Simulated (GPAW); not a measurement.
**Optical response of Ge**

Aim: the dielectric function of Ge, and the optical constants that follow from it.

Program: GPAW 26.7.0. Level of theory: DFT, PBE, plane-wave PAW (GPAW data sets), scalar-relativistic, RPA, optical limit. Results are calculated unless marked as measured.

Report form: the programs' logs are mostly left out.

**1. The starting structure**

Symmetry: Fd-3m, No. 227, cubic system. The conventional cell has a = 5.658 Å, b = 5.658 Å, c = 5.658 Å, α = 90.00°, β = 90.00°, γ = 90.00°. Nearest to Ge lie 4 Ge at 2.45 Å.

As a file:

```
Ge
1.0
     0.00000    2.82891    2.82891
     2.82891    0.00000    2.82891
     2.82891    2.82891    0.00000
Ge
2
Direct
  0.75000 0.75000 0.75000
  0.50000 0.50000 0.50000
```

**2. Ground state**

First the ground state: is it a metal or has it a gap?

This step: DFT, PBE, plane-wave PAW (GPAW data sets), scalar-relativistic, ground state (GPAW 26.7.0).

gs.py reads:

```python
from ase import Atoms
from ase.dft.bandgap import bandgap
from gpaw import GPAW, PW, FermiDirac

atoms = Atoms(['Ge', 'Ge'],
              cell=[[0.000000000000, 2.828910000000, 2.828910000000],
                    [2.828910000000, 0.000000000000, 2.828910000000],
                    [2.828910000000, 2.828910000000, 0.000000000000]],
              scaled_positions=[[0.750000000000, 0.750000000000, 0.750000000000],
                                [0.500000000000, 0.500000000000, 0.500000000000]],
              pbc=[True, True, True])
atoms.calc = GPAW(mode=PW(500), xc='PBE', kpts={'size': (7, 7, 7), 'gamma': True},
                  occupations=FermiDirac(0.05), maxiter=150, txt='gs.txt')
print('energy (eV)', atoms.get_potential_energy())
print('Fermi level (eV)', atoms.calc.get_fermi_level())
print('valence electrons', atoms.calc.get_number_of_electrons())
print('gap (eV)', bandgap(atoms.calc, output=None)[0])
print('direct gap (eV)', bandgap(atoms.calc, direct=True, output=None)[0])
atoms.calc.write('gs.gpw')
```

On the command line:

```bash
> OMP_NUM_THREADS=1 python gs.py
```

Run time: 3.1 s. Hardware: 1 thread of Intel Xeon 6975P-C (Granite Rapids), shared host; peak memory 0.13 GiB.

Numbers from this step:

```
energy       : -8.983 eV
Fermi energy : 6.050 eV
electrons    : 8
```

The gap, 0.09 eV, is so small that the occupations stay smeared, and the carriers that the smearing makes get a Drude term.

**3. Bands for the response**

The response needs many more empty bands than the density does.

This step: DFT, PBE, plane-wave PAW (GPAW data sets), scalar-relativistic, bands at fixed density (GPAW 26.7.0).

nscf.py reads:

```python
from ase.dft.bandgap import bandgap
from gpaw import GPAW, FermiDirac

calc = GPAW('gs.gpw').fixed_density(kpts={'size': (11, 11, 11), 'gamma': True}, nbands=33, convergence={'bands': 27},
                                    occupations=FermiDirac(0.05), txt='nscf.txt')
print('gap (eV)', bandgap(calc, output=None)[0])
print('direct gap (eV)', bandgap(calc, direct=True, output=None)[0])
print('top band over the Fermi level (eV)', min(calc.get_eigenvalues(kpt=k)[26] for k in range(len(calc.get_ibz_k_points()))) - calc.get_fermi_level())
calc.write('full.gpw', mode='all')
```

On the command line:

```bash
> OMP_NUM_THREADS=1 python nscf.py
```

The job ended after 25 s (1 thread; peak memory 0.18 GiB).

**4. Dielectric function, RPA**

Transitions between filled and empty bands, summed over the zone, give the optical response, so mesh, band count and broadening shape it.

The induced potential is part of this response.

This step: DFT, PBE, plane-wave PAW (GPAW data sets), scalar-relativistic, RPA, optical limit (GPAW 26.7.0).

df.py reads:

```python
from gpaw.response.df import DielectricFunction

df = DielectricFunction('full.gpw', frequencies={'type': 'nonlinear', 'domega0': 0.03, 'omega2': 8},
                        ecut=50,
                        eta=0.15,
                        nbands=27,
                        rate=0.1,
                        txt='df.txt')
for direction in ['x', 'z']:
    df.get_dielectric_function(xc='RPA', direction=direction, filename=f'df_{direction}.csv')
```

On the command line:

```bash
> OMP_NUM_THREADS=1 python df.py
```

It took 4 s on 1 thread; peak memory 0.18 GiB.

Some rows of df_x.csv (energy; Re and Im without local fields; Re and Im with them):

```text
0.000000, 156.928555, -0.000000, 155.640341, -0.000000
0.460735, 8.416661, 11.745020, 7.203619, 11.724082
0.943989, 23.512701, 5.149550, 22.126142, 5.018321
1.451455, 27.934447, 20.108626, 26.576499, 19.344612
1.984998, 12.459366, 13.826794, 10.929338, 13.459927
2.546682, 12.756548, 13.863793, 10.804329, 13.023098
3.138794, 12.242327, 17.622301, 10.301124, 15.504423
3.763875, -4.142137, 32.938667, -1.507147, 30.106405
4.424758, -1.501527, 15.571261, -0.999676, 13.348181
5.124608, -10.275569, 11.414482, -8.838020, 11.269769
5.866977, -5.947616, 5.327415, -5.436618, 4.893624
6.655862, -4.659168, 4.235017, -3.975490, 4.036803
7.495775, -3.439255, 2.252562, -3.178659, 2.075853
8.391833, -2.779352, 1.759693, -2.462399, 1.618114
9.349861, -2.424222, 1.380210, -2.061820, 1.484992
10.376517, -1.586934, 1.070252, -1.318335, 1.042444
11.479449, -1.154369, 0.659317, -0.963560, 0.674578
12.667487, -0.789642, 0.505958, -0.613263, 0.541576
13.950874, -0.471659, 0.308474, -0.371264, 0.350643
```

Sum at mesh points, not converged in k. The Im ε, E ∥ x or z by photon energy; read off at these points:

```csv
photon energy (eV),"Im ε, E ∥ x or z"
0.500,9.66
0.750,4.57
1.000,5.84
1.250,14.0
1.500,23.6
1.591,29.3
1.750,19.9
2.000,13.7
2.250,14.3
2.500,12.9
2.750,15.0
3.000,16.1
3.250,17.6
3.500,22.2
3.750,30.0
4.000,14.9
4.250,11.8
4.500,14.5
4.700,16.8
4.750,16.6
5.000,12.6
5.250,9.11
5.500,5.63
5.750,5.04
6.000,4.57
6.250,4.26
6.500,4.26
6.750,4.22
7.000,3.54
7.250,2.07
7.500,2.07
7.750,2.09
8.000,2.10
8.250,1.82
8.500,1.48
8.750,1.53
9.000,1.87
9.250,1.60
9.500,1.17
9.750,1.12
10.000,1.00
10.250,1.09
10.500,0.995
10.750,1.00
11.000,0.898
11.250,0.718
11.500,0.670
11.750,0.659
12.000,0.619
12.250,0.566
12.500,0.586
12.750,0.532
13.000,0.518
13.250,0.445
13.500,0.439
13.750,0.424
```

Values under 1 per cm are given as 1; sum at mesh points, not converged in k. The absorption coefficient, E ∥ x or z by photon energy:

```
photon energy (eV)  absorption coefficient, E ∥ x or z (1/cm)
             0.492                                      75414
             1.010                                      62624
             1.486                                      3.1e5
             1.985                                      3.6e5
             2.508                                      4.5e5
             3.018                                      6.6e5
             3.510                                      9.7e5
             3.980                                      1.5e6
             4.516                                      1.3e6
             4.981                                      1.7e6
             5.515                                      1.6e6
             6.021                                      1.5e6
             6.494                                      1.5e6
             6.985                                      1.6e6
             7.496                                      1.4e6
             8.026                                      1.4e6
             8.516                                      1.4e6
             9.023                                      1.4e6
             9.483                                      1.4e6
            10.026                                      1.3e6
            10.519                                      1.3e6
            11.029                                      1.3e6
            11.479                                      1.2e6
            12.023                                      1.2e6
            12.504                                      1.1e6
            13.000                                      1.1e6
            13.512                                      9.7e5
```

Sum at mesh points, not converged in k. Table of loss function −Im 1/ε at q → 0, E ∥ x or z by energy loss; read off at these points:

```
energy loss (eV)  loss function −Im 1/ε at q → 0, E ∥ x or z
             0.5                                      0.0554
             1.0                                     0.00988
             1.5                                      0.0196
             2.0                                      0.0444
             2.5                                      0.0471
             3.0                                      0.0480
             3.5                                      0.0380
             4.0                                      0.0488
             4.5                                      0.0691
             5.0                                      0.0557
             5.5                                      0.0660
             6.0                                      0.0950
             6.5                                       0.118
             7.0                                       0.100
             7.5                                       0.144
             8.0                                       0.190
             8.5                                       0.198
             9.0                                       0.256
             9.5                                       0.225
            10.0                                       0.320
            10.5                                       0.388
            11.0                                       0.390
            11.5                                       0.494
            12.0                                       0.607
            12.5                                       0.769
            13.0                                       0.893
            13.5                                        1.22
```

Sum at mesh points, not converged in k. The Im ε, E ∥ x or z by photon energy; read off at these points:

```
photon energy (eV)  without local fields  with local fields
             0.500                  9.68               9.66
             0.750                  4.63               4.57
             1.000                  6.01               5.84
             1.250                  14.4               14.0
             1.500                  24.4               23.6
             1.591                  29.8               29.3
             1.750                  19.9               19.9
             2.000                  14.1               13.7
             2.250                  14.8               14.3
             2.500                  13.6               12.9
             2.750                  16.4               15.0
             3.000                  17.8               16.1
             3.250                  20.2               17.6
             3.500                  25.8               22.2
             3.750                  33.1               30.0
             4.000                  15.6               14.9
             4.250                  13.6               11.8
             4.500                  16.9               14.5
             4.654                  18.6               16.6
             4.750                  17.6               16.6
             5.000                  12.9               12.6
             5.250                  8.90               9.11
             5.500                  5.81               5.63
             5.750                  5.41               5.04
             6.000                  4.94               4.57
             6.250                  4.74               4.26
             6.500                  4.51               4.26
             6.750                  4.38               4.22
             7.000                  3.32               3.54
             7.250                  2.06               2.07
             7.500                  2.25               2.07
             7.750                  2.24               2.09
             8.000                  2.32               2.10
             8.250                  1.98               1.82
             8.500                  1.62               1.48
             8.750                  1.82               1.53
             9.000                  1.95               1.87
             9.250                  1.56               1.60
             9.500                  1.11               1.17
             9.750                  1.16               1.12
            10.000                  1.03               1.00
            10.250                  1.16               1.09
            10.500                  1.05              0.995
            10.750                 0.984               1.00
            11.000                 0.802              0.898
            11.250                 0.679              0.718
            11.500                 0.655              0.670
            11.750                 0.642              0.659
            12.000                 0.603              0.619
            12.250                 0.580              0.566
            12.500                 0.534              0.586
            12.750                 0.504              0.532
            13.000                 0.441              0.518
            13.250                 0.373              0.445
            13.500                 0.412              0.439
            13.750                 0.364              0.424
```

The reflectivity at normal incidence, E ∥ x or z has structure finer than the step of the table below, so its rows give means over 0.5 eV, whole bins alone (the curve runs from 0.305 to 14.0 eV). Peaks (eV: height): 1.59: 55.1, 3.94: 65.7, 5.42: 69.8, 7.21: 70.2, 9.55: 60.6, 11.18: 56.0.

Sum at mesh points, not converged in k. Table of reflectivity at normal incidence, E ∥ x or z by photon energy; means over each step:

photon energy (eV), reflectivity at normal incidence, E ∥ x or z (%) and a bar from the least value:
```
      1.0       44.0 ###
      1.5       51.6 ############
      2.0       43.1 #
      2.5       41.9 
      3.0       44.9 ####
      3.5       51.6 ###########
      4.0       60.0 #####################
      4.5       51.0 ###########
      5.0       62.8 #########################
      5.5       67.3 ##############################
      6.0       61.5 #######################
      6.5       56.9 ##################
      7.0       63.6 ##########################
      7.5       63.0 #########################
      8.0       57.5 ##################
      8.5       58.2 ###################
      9.0       50.4 ##########
      9.5       58.0 ###################
     10.0       54.1 ##############
     10.5       50.8 ###########
     11.0       53.1 #############
     11.5       53.6 ##############
     12.0       50.9 ###########
     12.5       47.7 #######
     13.0       47.2 ######
     13.5       45.4 ####
```

At chosen wavelengths:

| wavelength (nm) | n | k | R (%) | 1/α |
| --- | --- | --- | --- | --- |
| 1550 | 4.33 | 0.510 | 39.5 | 242 nm |
| 1064 | 5.24 | 1.095 | 47.8 | 77 nm |
| 532 | 3.63 | 1.891 | 42.0 | 22 nm |
| 405 | 3.67 | 2.091 | 43.9 | 15 nm |
| 365 | 4.05 | 2.467 | 48.7 | 12 nm |
| 308 | 1.96 | 3.504 | 62.8 | 7.0 nm |
| 193 | 0.97 | 2.270 | 57.1 | 6.8 nm |

A polished face would reflect 42 % of daylight and look light grey (CIE x = 0.312, y = 0.325 under D65).

**5. Summary of results**

In words: At this level (PBE, RPA) Ge is a semimetal or has a tiny gap, with few carriers whose number hangs on mesh and smearing,. The mesh is too coarse to trust the carriers' weight, the reflectivity or the colour to better than tens of per cent. A polished face would reflect 42 % of daylight and look light grey (CIE x = 0.312, y = 0.325 under D65). The carriers' damping of 0.1 eV is typed, not computed; it shapes the response at the lowest energies. The gap is so small that the smearing puts carriers across it; at a true gap they would be absent, and excitons are missing too. GPAW's carrier term has the form −ωp²/(ω + i·rate)², which damps like twice the rate and fails at low energy, so the curves leave the lowest energies out. The sum runs over mesh points 0.17 Å⁻¹ apart with no interpolation, so peaks are partly noise of the mesh, and the Drude plasma energy, a sum over the Fermi surface, isn't converged.

[Machine, clock and banner lines and Python warnings are left out of the logs.]

[Logs are printed without paths, hosts, clocks, repeated set-up lines and the standing remarks that a program may print on its own settings, such as how far it seeks lower states.]

[Hosts, paths, dates, database ids (printed as entryN), source tags and the programs' standing remarks are cut or masked in the printed files.]
